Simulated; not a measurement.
**ThAs (Fm-3m): phonon inputs changed**

Wanted: the effect of changed and faulty phonon settings on ThAs (Fm-3m).

Method: DFT PBEsol, scalar-relativistic, plane waves, PAW.

## (1) Starting point

Symmetry: Fm-3m, No. 225, cubic system. The conventional cell has a = 5.972 Å, b = 5.972 Å, c = 5.972 Å, α = 90.00°, β = 90.00°, γ = 90.00°. Th has 6 As at 2.99 Å nearest. As has 6 Th at 2.99 Å nearest. Farther neighbours are not listed.

## (2) Modes at Γ

The zone centre comes first: it holds the modes that light can see, as far as symmetry allows. No field response is asked, since the mesh shows no gap.

File input.yaml:

```yaml
crystal:
  lattice:
    - [0.0, 2.986, 2.986]
    - [2.986, 0.0, 2.986]
    - [2.986, 2.986, 0.0]
  atoms:
    - { symbol: Th, position: [0.0, 0.0, 0.0] }
    - { symbol: As, position: [0.5, 0.5, 0.5] }
kpoints:
  mp_grid: { grid: [12, 12, 12] }
hamiltonian:
  xc: pbesol
scf:
  occupations: { method: methfessel_paxton, width: 0.2 }
output:
  eigenvalues: true
phonons:
  method: dfpt
```

Launch:

```bash
$ dft run input.yaml --threads 8 --pin off --max-ram 16384MiB --backend cpu --events-out ev --progress --plain --runs-dir out
```

Numbers of over 12 decimals in the logs are rounded to 6 here.

The program printed:

```text
Engine: dft, x86_64-unknown-linux-gnu
Pseudopotentials: kind: paw
Pseudopotential: Th, paw, valence charge 12, recommended cutoff 420 eV (normal), Th.paw
Pseudopotential: As, paw, valence charge 15, recommended cutoff 420 eV (normal), As.paw
Functional definition: PBEsol
  exchange = pbesol_x
  correlation = pbesol_c
Crystal: 2 atoms, lattice volume = 53.248 Å³
Basis set: ecut = 420 eV, 1037 PW (Γ), exchange–correlation on 60×60×60 points (8 copies of the dense FFT grid, shifted against one another)
Bands: 18, of which v1, the nominal top of the filled ones, is band 14 counted from 1 (13 counted from 0)
Symmetry: 48 space group operations
k-points: 163 of 1728 (irreducible under 8 space group operations, time reversal used)
Non-local potential: Th, projectors of the file, l = 0: 3, l = 1: 2, l = 2: 2, l = 3: 3
Non-local potential: As, projectors of the file, l = 0: 2, l = 1: 2, l = 2: 3, l = 3: 1
PAW form: soft (Blöchl's): semilocal exchange-correlation on the pseudo side does not see the compensation charge
PAW frozen core: Th, regenerated for the run's functional, and the local potential with it (the file was generated under x = pbe(κ = 0.804, μ = 0.219515), c = pbe(β = 0.066725))
PAW frozen core: As, regenerated for the run's functional, and the local potential with it (the file was generated under x = pbe(κ = 0.804, μ = 0.219515), c = pbe(β = 0.066725))
PAW one-centre angular grid: Th, 590 points (default); XC on 64 Gauss nodes
PAW one-centre angular grid: As, 590 points (default); XC on 64 Gauss nodes
Initial density: superposition of atomic densities (neutral atoms: chi_scale 0, normalization atom), corrected by the library's trained network
Initial wavefunctions: pseudopotential atomic-orbital guess
Functional: x = pbesol(κ = 0.804, μ = 0.123457), c = pbesol(β = 0.046)
SCF iter   1: F=—  HF=-17871.926265 eV  |F-HF|=—  |Δ(HF+E_count)|=         —  Δρ=1.66e-3  dr2=1.42e-3  ethr=1.77e-3  ⟨swp⟩=4.2  Hψ=11639  notcnv=0
preconditioner: auto → Kerker (q_TF=auto, 2.436 Å⁻¹)  [metal: Δε(μ)=0.015 eV  Ē_g=11.263 eV  σ=0.200 eV  W_gap=0.06  n_scr=14 (ndim 8)  ℏωp=19.7 eV  f_vac=0.000  D(μ)=1.00/eV (n_scr^D=8)]
SCF iter   2: F=—  HF=-17871.925969 eV  |F-HF|=—  |Δ(HF+E_count)|=   2.96e-4  S|Δr|=    0.00e0  Δρ=9.23e-4  dr2=3.34e-4  ethr=5.26e-6  ⟨swp⟩=2.0  Hψ=6494  notcnv=0
SCF iter   3: F=—  HF=-17871.925994 eV  |F-HF|=—  |Δ(HF+E_count)|=   2.45e-5  S|Δr|=    0.00e0  Δρ=3.24e-4  dr2=5.04e-5  ethr=1.24e-6  ⟨swp⟩=2.0  Hψ=3570  notcnv=0
SCF iter   4: F=—  HF=-17871.925991 eV  |F-HF|=—  |Δ(HF+E_count)|=   2.85e-6  S|Δr|=    0.00e0  Δρ=5.45e-5  dr2=2.12e-6  ethr=1.87e-7  ⟨swp⟩=2.9  Hψ=5073  notcnv=0
SCF iter   5: F=—  HF=-17871.925991 eV  |F-HF|=—  |Δ(HF+E_count)|=   4.47e-7  S|Δr|=    0.00e0  Δρ=2.41e-5  dr2=2.92e-7  ethr=7.86e-9  ⟨swp⟩=2.0  Hψ=4981  notcnv=0
SCF iter   6: F=—  HF=-17871.925991 eV  |F-HF|=—  |Δ(HF+E_count)|=   2.34e-7  S|Δr|=    0.00e0  Δρ=8.07e-6  dr2=3.60e-8  ethr=1.08e-9  ⟨swp⟩=2.0  Hψ=4987  notcnv=0
SCF iter   7: F=—  HF=-17871.925991 eV  |F-HF|=—  |Δ(HF+E_count)|=   3.53e-9  S|Δr|=    0.00e0  Δρ=1.62e-6  dr2=1.56e-9  ethr=1.33e-10  ⟨swp⟩=1.0  Hψ=2935  notcnv=0
SCF iter   8: F=—  HF=-17871.925991 eV  |F-HF|=—  |Δ(HF+E_count)|=  2.73e-10  S|Δr|=    0.00e0  Δρ=1.69e-7  dr2=1.79e-11  ethr=5.79e-12  ⟨swp⟩=2.0  Hψ=4996  notcnv=0
SCF iter   9: F=-17871.925991 eV  HF=-17871.925991 eV  |F-HF|=3.64e-12  |Δ(HF+E_count)|=  3.64e-12  S|Δr|=    0.00e0  Δρ=4.43e-8  dr2=5.51e-13  ethr=1.00e-12  ⟨swp⟩=6.0  Hψ=13195  notcnv=0
SCF 1 converged in 9 iterations: F = -17871.925991 eV  dr2 = 5.51e-13
  greatest PAW one-centre occupation: 0.999 electrons in one spin orbital (limit 2), on the As atom at site 1 (counted from 0), in its partial waves of l = 2
DFPT response loops at Γ: preconditioner auto → Kerker (q_TF=auto, 2.436 Å⁻¹) (partly filled bands, converged f_vac=0.000); β = 1.00, the filter's whole step (`scf.mixing.beta` (0.50) is not read by the response loops under this deck's `scf.mixing.preconditioner`; to damp them name `kerker` or `kerker_dos`, under which they read `scf.mixing.beta`, and type it under 1.00, their step now; both keys bind the ground state too); Broyden in place of MSR1
SCF converged after 9 iterations
Stability not checked: this state was not tested for a lower state beside it, because cold or Methfessel-Paxton smearing, or corrected tetrahedra, fill the levels in a way that the test cannot read (fill_not_monotonic; see scf.lower_state_search)
Free energy (F): -17871.925991 eV
Harris-Foulkes:  -17871.925991 eV  (|F-HF|=3.64e-12)
Internal energy: -17871.928623 eV  (E = F + TS)
E sigma→0 (E₀):  -17871.926649 eV
Entropy (-TS):   0.002632 eV (1.316 meV/atom)
Fermi energy:    13.761274 eV
--- Per-component energies (eV) ---
  E_band       = -206.018211
  E_kinetic    = 329.795296
  E_local      = -2145.841215  (includes V_loc(G=0)·N_el)
  E_nonlocal   = -508.380232
  E_hartree    = 1096.922453
  E_xc         = -465.822045
  E_vxc        = -258.573299  (∫ρ·V_xc dr)
  E_paw        = -13667.101193  (= ΣΔE_a)
  E_vpaw       = 183.136319  (= ΣTr[D̂ρ^β])
  E_aug_tail   = 0.000008  (compensation charges beyond the density's cutoff)
  E_ewald      = -2512.605453
  E_core_change = 1.103757  (= ΣΔE_core)
  E_smearing   = 0.002632  (= −TS)
  E_closure    = 0.000000  (closes the sum)
  Σ components = -17871.925991   (vs F -17871.925991, Δ=0.00e0)
--- Band table (eV; the first three rows and the last of 163) ---
  k-point 0: bands = [... 10 lower, 12.2128, 12.2128, 12.2128, 13.9006, 13.9006, 13.9006, 14.8424, 15.0759]
  k-point 1: bands = [... 10 lower, 11.8079, 12.0040, 12.0040, 13.8272, 13.9968, 13.9968, 15.0704, 15.2289]
  k-point 2: bands = [... 10 lower, 10.9674, 11.5549, 11.5549, 13.7602, 14.2445, 14.2445, 15.4632, 15.5019]
  k-point 162: bands = [... 10 lower, 10.2227, 11.4002, 11.4002, 14.3258, 14.3258, 15.6223, 15.6223, 15.7853]
--- Phonons (Γ-DFPT): 2 representative perturbations + reference, on 163 of 1728 k-points (Σ response iterations 6) ---
  k mesh reduced under 8 symmetry operations, with k and −k counted as one. Each operation leaves every solved perturbation unchanged. A smaller set is not used because it would not reduce the number of displacements times k-points to solve
  ASR residual: 3.513e-5 → 0.000e0 eV/Å²; symmetrization residual: 2.246e-6 eV/Å²
  ASR residual per site (eV/Å²): 3.51e-5 1.88e-6
  Γ frequencies (cm⁻¹): 0.00 0.00 0.00 193.42 193.42 193.42
  non-analytic LO–TO correction: not included (Born effective charges unavailable; polar crystals: no LO–TO splitting at Γ)
```

Wall time 3 s (8 threads of AMD EPYC 9R45, shared host); peak memory 1 GiB.

Numbers from this step:

- volume per atom: 26.62 Å³
- gap on the k-mesh: 0 eV
- sum-rule residual before enforcement: 3.51e-5 eV/Å²
- point group: m-3m
- highest optical mode at the zone centre (no LO-TO term): 193.4 cm⁻¹
- lowest optical zone-centre mode: 193.4 cm⁻¹

Patterns of degenerate modes are one choice out of their space. Modes at Γ, with each element's share of the kinetic energy:

```csv
mode,frequency (cm⁻¹),symmetry,Th %,As %
1,0.0,acoustic,76,24
2,0.0,acoustic,76,24
3,0.0,acoustic,76,24
4,193.4,T1u,24,76
5,193.4,T1u,24,76
6,193.4,T1u,24,76
```

Displacements in mode 5 (193.4 cm⁻¹), the largest set to 1:
```
Th1 -0.32  0.00  0.00
As2  1.00  0.00  0.00
```

Before it was imposed, the acoustic sum rule was missed by 3.5e-5 eV/Å². Small misses are needed for a sound result but don't prove that mesh and cutoff are converged. The lowest optical mode is real, 193 cm⁻¹.

## (3) The dispersion

Stability and thermal properties need the whole zone. Linear response on a 4×4×4 q mesh gives force constants as far as a supercell of that size would.

Changes to input.yaml since step 2:

```diff
@@ -18 +18,8 @@
   method: dfpt
+  qmesh: [4, 4, 4]
+  temperatures: { t_max: 400, t_step: 50 }
+  qpath:
+    path:
+      - [[0.0, 0.0, 0.0], [0.5, 0.0, 0.5], [0.625, 0.25, 0.625]]
+      - [[0.375, 0.375, 0.75], [0.0, 0.0, 0.0], [0.5, 0.5, 0.5], [0.5, 0.25, 0.75], [0.5, 0.0, 0.5]]
+    npoints: 10
```

The program printed:

```text
[...]
Crystal: 2 atoms, lattice volume = 53.248 Å³
Basis set: ecut = 420 eV, 1037 PW (Γ), exchange–correlation on 60×60×60 points (8 copies of the dense FFT grid, shifted against one another)
Bands: 18, of which v1, the nominal top of the filled ones, is band 14 counted from 1 (13 counted from 0)
Symmetry: 48 space group operations
k-points: 72 of 1728
[...]
SCF iter   1: F=—  HF=-17871.926255 eV  |F-HF|=—  |Δ(HF+E_count)|=         —  Δρ=1.66e-3  dr2=1.42e-3  ethr=1.77e-3  ⟨swp⟩=4.1  Hψ=5134  notcnv=0
[...]
SCF iter   9: F=-17871.925991 eV  HF=-17871.925991 eV  |F-HF|=0.00e0  |Δ(HF+E_count)|=  7.28e-12  S|Δr|=    0.00e0  Δρ=4.44e-8  dr2=5.49e-13  ethr=1.00e-12  ⟨swp⟩=6.0  Hψ=5824  notcnv=0
SCF 1 converged in 9 iterations: F = -17871.925991 eV  dr2 = 5.49e-13
[...]
phonons: the bands overlap, so this run is a metal and interpolates without the dipole-dipole term. If the crystal is really an insulator or semiconductor, its LO-TO splitting is missing
NSCF: frozen V_eff on 72 k-points
WARN: eigensolver did not converge in 2 slots of this pass, the one above among them; of largest residual over every band (k=18): 1 band(s) unlocked (lowest unlocked band 17, counted from 0; max residual 8.40e-6 eV among the unlocked bands, 8.40e-6 eV over every band); of lowest unlocked band (k=9): band 17
[...]
DFPT response loops at q = (0, 0, 0) (fractional): preconditioner auto → Kerker (q_TF=auto, 2.436 Å⁻¹) (partly filled bands, converged f_vac=0.000); β = 1.00, the filter's whole step (`scf.mixing.beta` (0.50) is not read by the response loops under this deck's `scf.mixing.preconditioner`; to damp them name `kerker` or `kerker_dos`, under which they read `scf.mixing.beta`, and type it under 1.00, their step now; both keys bind the ground state too); Broyden in place of MSR1
[...]
SCF converged after 9 iterations
[...]
Free energy (F): -17871.925991 eV
[...]
Internal energy: -17871.928623 eV  (E = F + TS)
E sigma→0 (E₀):  -17871.926649 eV
Entropy (-TS):   0.002632 eV (1.316 meV/atom)
Fermi energy:    13.761274 eV
[...]
--- Band table (eV; the first three rows and the last of 72) ---
  k-point 0: bands = [... 10 lower, 12.2128, 12.2128, 12.2128, 13.9006, 13.9006, 13.9006, 14.8424, 15.0759]
  k-point 1: bands = [... 10 lower, 11.8079, 12.0040, 12.0040, 13.8272, 13.9968, 13.9968, 15.0704, 15.2289]
  k-point 2: bands = [... 10 lower, 10.9674, 11.5549, 11.5549, 13.7602, 14.2445, 14.2445, 15.4632, 15.5019]
  k-point 71: bands = [... 10 lower, 10.2227, 11.4002, 11.4002, 14.3258, 14.3258, 15.6223, 15.6223, 15.7853]
--- Phonons (Γ-DFPT): 2 representative perturbations + reference (Σ response iterations 6) ---
  ASR residual: 3.143e-5 → 0.000e0 eV/Å²; symmetrization residual: 3.142e-6 eV/Å²
  ASR residual per site (eV/Å²): 3.14e-5 3.50e-6
  Γ frequencies (cm⁻¹): 0.00 0.00 0.00 193.42 193.42 193.42
--- Phonons (arbitrary-q DFPT): 8 irreducible q on the 4×4×4 mesh ---
  q = [0.0000, 0.0000, 0.0000] (star 1, of the zone-centre solve; hermiticity 8.07e-7, symmetrization 4.91e-12): -0.00 0.00 0.00 193.42 193.42 193.42
  q = [0.0000, 0.0000, 0.2500] (star 8, 2 solved perturbations on 936 of 1728 k-point pairs; hermiticity 3.71e-7, symmetrization 8.97e-13): 63.94 63.94 79.55 183.51 184.25 184.25
[...]
q = [0.0000, 0.2500, 0.2500] (star 6, 4 solved perturbations in 1608 linear systems a pass and spin channel, the states on 510 of 1728 k-point pairs; hermiticity 1.46e-6, symmetrization 3.69e-13): 42.88 42.88 93.61 177.12 185.57 185.57
[...]
sum rule: each row above includes the acoustic sum rule's correction from the zone centre's row sums; it moved no ω² by more than (0.19 cm⁻¹)²
  mesh force constants: q→R imaginary residual 5.24e-18; ASR residual 3.143e-5 → 0.000e0 eV/Å²; symmetrization residual 3.553e-15 eV/Å²
  interpolated dispersion: 62 rows × 6 modes
  density of states and harmonic sums: on the 20×20×20 q-mesh, interpolated from the force constants of a 4×4×4 supercell (no non-analytic term)
  largest difference from the sums on the solved wave vectors: F 4.10e-3 eV, S 1.42e-5 and C_V 4.01e-6 eV/K
  zero-point energy: 0.047812 eV/cell   skipped modes (ω ≤ 0): 3   left out of the sums: 6.25e-5 of the cell's modes: C_V's classical limit lies that fraction below 3 k_B per atom; for a crystal, a wire or a layer, F and S can be off by more, and a phonons.interpolated_qmesh denser along its periods is the remedy for the sampling
```

It took 73 s on 8 threads; peak memory 4.6 GiB.

Numbers from this step:

| Quantity | Value |
| --- | --- |
| sum-rule residual before enforcement | 3.14e-5 eV/Å² |
| lowest frequency on the path | 0 cm⁻¹ |
| highest frequency on the path or at a solved wavevector | 193.4 cm⁻¹ |
| mean frequency | 128.5 cm⁻¹ |
| Debye temperature (second moment) | 258 K |
| logarithmic mean frequency | 116.4 cm⁻¹ |
| lowest mode on the q mesh (acoustic modes at Γ apart) | 42.88 cm⁻¹ |
| zero-point energy per atom | 23.91 meV |
| heat capacity at 300 K | 24.05 J/(mol atoms K) |
| vibrational entropy at 300 K | 39.94 J/(mol atoms K) |
| edges of the widest gap between branches, on path and mesh | 104.2, 169.5 cm⁻¹ |

Frequencies (cm⁻¹) solved at each irreducible wavevector; negative means imaginary. Frequencies by wavevector, by row:

```csv
q in reciprocal lattice units,star,mode 1,mode 2,mode 3,mode 4,mode 5,mode 6
0 0 0,1,0,0,0,193.4,193.4,193.4
0 0 0.25,8,63.9,63.9,79.5,183.5,184.2,184.2
0 0 -0.5,4,91.6,91.6,104.2,169.5,169.5,181.8
0 0.25 0.25,6,42.9,42.9,93.6,177.1,185.6,185.6
0 0.25 -0.5,24,79.8,80.4,87.8,177,177.5,180.4
0 0.25 -0.25,12,56.9,90.3,100.7,173.6,178.8,179.8
0 -0.5 -0.5,3,66,66,75.2,180,181.6,181.6
0.25 -0.5 -0.25,6,71.5,71.5,96.3,175.5,180.1,180.1
```

Symmetry leaves 8 wavevectors to solve. The lowest mode among them, the acoustic zeros apart, lies at q = (0, 0.25, 0.25) and is real, 42.9 cm⁻¹.

## (4) Test: looser force threshold

The change under test: looser force threshold. Small displacements give small forces, which a loose threshold can swamp. Against the base run the input also has finite displacements, to which this key belongs, in place of linear response, in the unit cell and a cap on SCF iterations.

input.yaml, the sections that differ from step 3:

```yaml
scf:
  occupations: { method: methfessel_paxton, width: 0.2 }
  max_iter: 90
phonons:
  method: fd
  supercell: [1, 1, 1]
  dr2_threshold: 0.0001
  amplitude: 0.002
# crystal, kpoints, hamiltonian, output: as in step 3
```

The program printed:

```text
Warning: phonons.dr2_threshold = 1e-4 eV is looser than this run's default, which is 1e-7 eV or tighter. The error in the forces grows as the threshold's square root, so leave the key out unless less accurate forces are enough
[...]
Crystal: 2 atoms, lattice volume = 53.248 Å³
Basis set: ecut = 420 eV, 1037 PW (Γ), exchange–correlation on 60×60×60 points (8 copies of the dense FFT grid, shifted against one another)
Bands: 18, of which v1, the nominal top of the filled ones, is band 14 counted from 1 (13 counted from 0)
Symmetry: 48 space group operations
k-points: 72 of 1728
[...]
SCF iter   1: F=—  HF=-17871.926255 eV  |F-HF|=—  |Δ(HF+E_count)|=         —  Δρ=1.66e-3  dr2=1.42e-3  ethr=1.77e-3  ⟨swp⟩=4.1  Hψ=5134  notcnv=0
[...]
SCF iter   4: F=-17871.925990 eV  HF=-17871.925992 eV  |F-HF|=1.41e-6  |Δ(HF+E_count)|=   2.90e-6  S|Δr|=    0.00e0  Δρ=5.37e-5  dr2=2.05e-6  ethr=1.89e-7  ⟨swp⟩=7.8  Hψ=6976  notcnv=0
SCF 1 converged in 4 iterations: F = -17871.925990 eV  dr2 = 2.05e-6
[...]
Symmetry: 8 space group operations
k-points: 163 of 1728 (time reversal used)
[...]
iter 1 solved again at ethr=2.00e-8 eV; its pass at ethr=3.10e-3 eV (dr2=5.39e-6 eV) is discarded
[...]
SCF iter   2: F=-17871.925975 eV  HF=-17871.925976 eV  |F-HF|=9.95e-7  |Δ(HF+E_count)|=   1.26e-6  S|Δr|=    0.00e0  Δρ=6.26e-5  dr2=2.25e-6  ethr=2.00e-8  ⟨swp⟩=3.9  Hψ=13045  notcnv=0
SCF 2 converged in 2 iterations: F = -17871.925975 eV  dr2 = 2.25e-6
[...]
SCF iter   2: F=-17871.925975 eV  HF=-17871.925976 eV  |F-HF|=8.36e-7  |Δ(HF+E_count)|=   1.48e-6  S|Δr|=    0.00e0  Δρ=7.79e-5  dr2=2.58e-6  ethr=2.53e-8  ⟨swp⟩=4.3  Hψ=12831  notcnv=0
SCF 3 converged in 2 iterations: F = -17871.925975 eV  dr2 = 2.58e-6
WARN: the harmonic batch's force constants are those of the typed 0.002 Å and are not confirmed by those of another step (scf.occupations.method, Limitations): at a shorter step the SCFs' stop would leave too much of the work: a tighter phonons.dr2_threshold lets one be taken
SCF converged after 4 iterations
[...]
Free energy (F): -17871.925990 eV
[...]
Internal energy: -17871.928623 eV  (E = F + TS)
E sigma→0 (E₀):  -17871.926648 eV
Entropy (-TS):   0.002633 eV (1.316 meV/atom)
Fermi energy:    13.761667 eV
[...]
--- Band table (eV; the first three rows and the last of 72) ---
  k-point 0: bands = [... 10 lower, 12.2135, 12.2135, 12.2135, 13.9008, 13.9008, 13.9008, 14.8431, 15.0763]
  k-point 1: bands = [... 10 lower, 11.8086, 12.0046, 12.0046, 13.8275, 13.9970, 13.9970, 15.0711, 15.2294]
  k-point 2: bands = [... 10 lower, 10.9679, 11.5555, 11.5555, 13.7605, 14.2447, 14.2447, 15.4640, 15.5027]
  k-point 71: bands = [... 10 lower, 10.2232, 11.4006, 11.4006, 14.3264, 14.3264, 15.6233, 15.6233, 15.7864]
--- Phonons: 2 displaced members + reference (amplitude 0.002 Å, Σ member SCF iterations 4) ---
  symmetry images taken by strict's conditions (phonons.symmetry_images: auto; settled by no image being taken that strict refuses)
  ASR residual: 4.352e-1 → 0.000e0 eV/Å²; symmetrization residual: 3.958e-2 eV/Å²
  largest component of a force at the reference: 3.2e-30 eV/Å
  ASR residual per site (eV/Å²): 3.43e-1 4.35e-1
  Γ frequencies (cm⁻¹): 0.00 0.00 0.00 193.10 193.10 193.10
[...]
```

It took 1.3 s on 8 threads; peak memory 0.73 GiB; 7.3 s of CPU time.

This step gave:

* sum-rule residual before enforcement: 0.4352 eV/Å²
* highest optical mode at the zone centre (no LO-TO term): 193.1 cm⁻¹
* lowest optical zone-centre mode: 193.1 cm⁻¹

Patterns of degenerate modes are one choice out of their space. Modes at Γ, with each element's share of the kinetic energy:

```csv
mode,frequency (cm⁻¹),symmetry,Th %,As %
1,0.0,acoustic,76,24
2,0.0,acoustic,76,24
3,0.0,acoustic,76,24
4,193.1,T1u,24,76
5,193.1,T1u,24,76
6,193.1,T1u,24,76
```

With finite displacements and looser force threshold in place of linear response, the modes at Γ move by up to 0.3 cm⁻¹.

[end of part 1 of 2]

[Logs are printed without paths, hosts, clocks, repeated set-up lines and the standing remarks that a program may print on its own settings, such as how far it seeks lower states.]

[Hosts, paths, dates, database ids (printed as entryN), source tags and the programs' standing remarks are cut or masked in the printed files.]
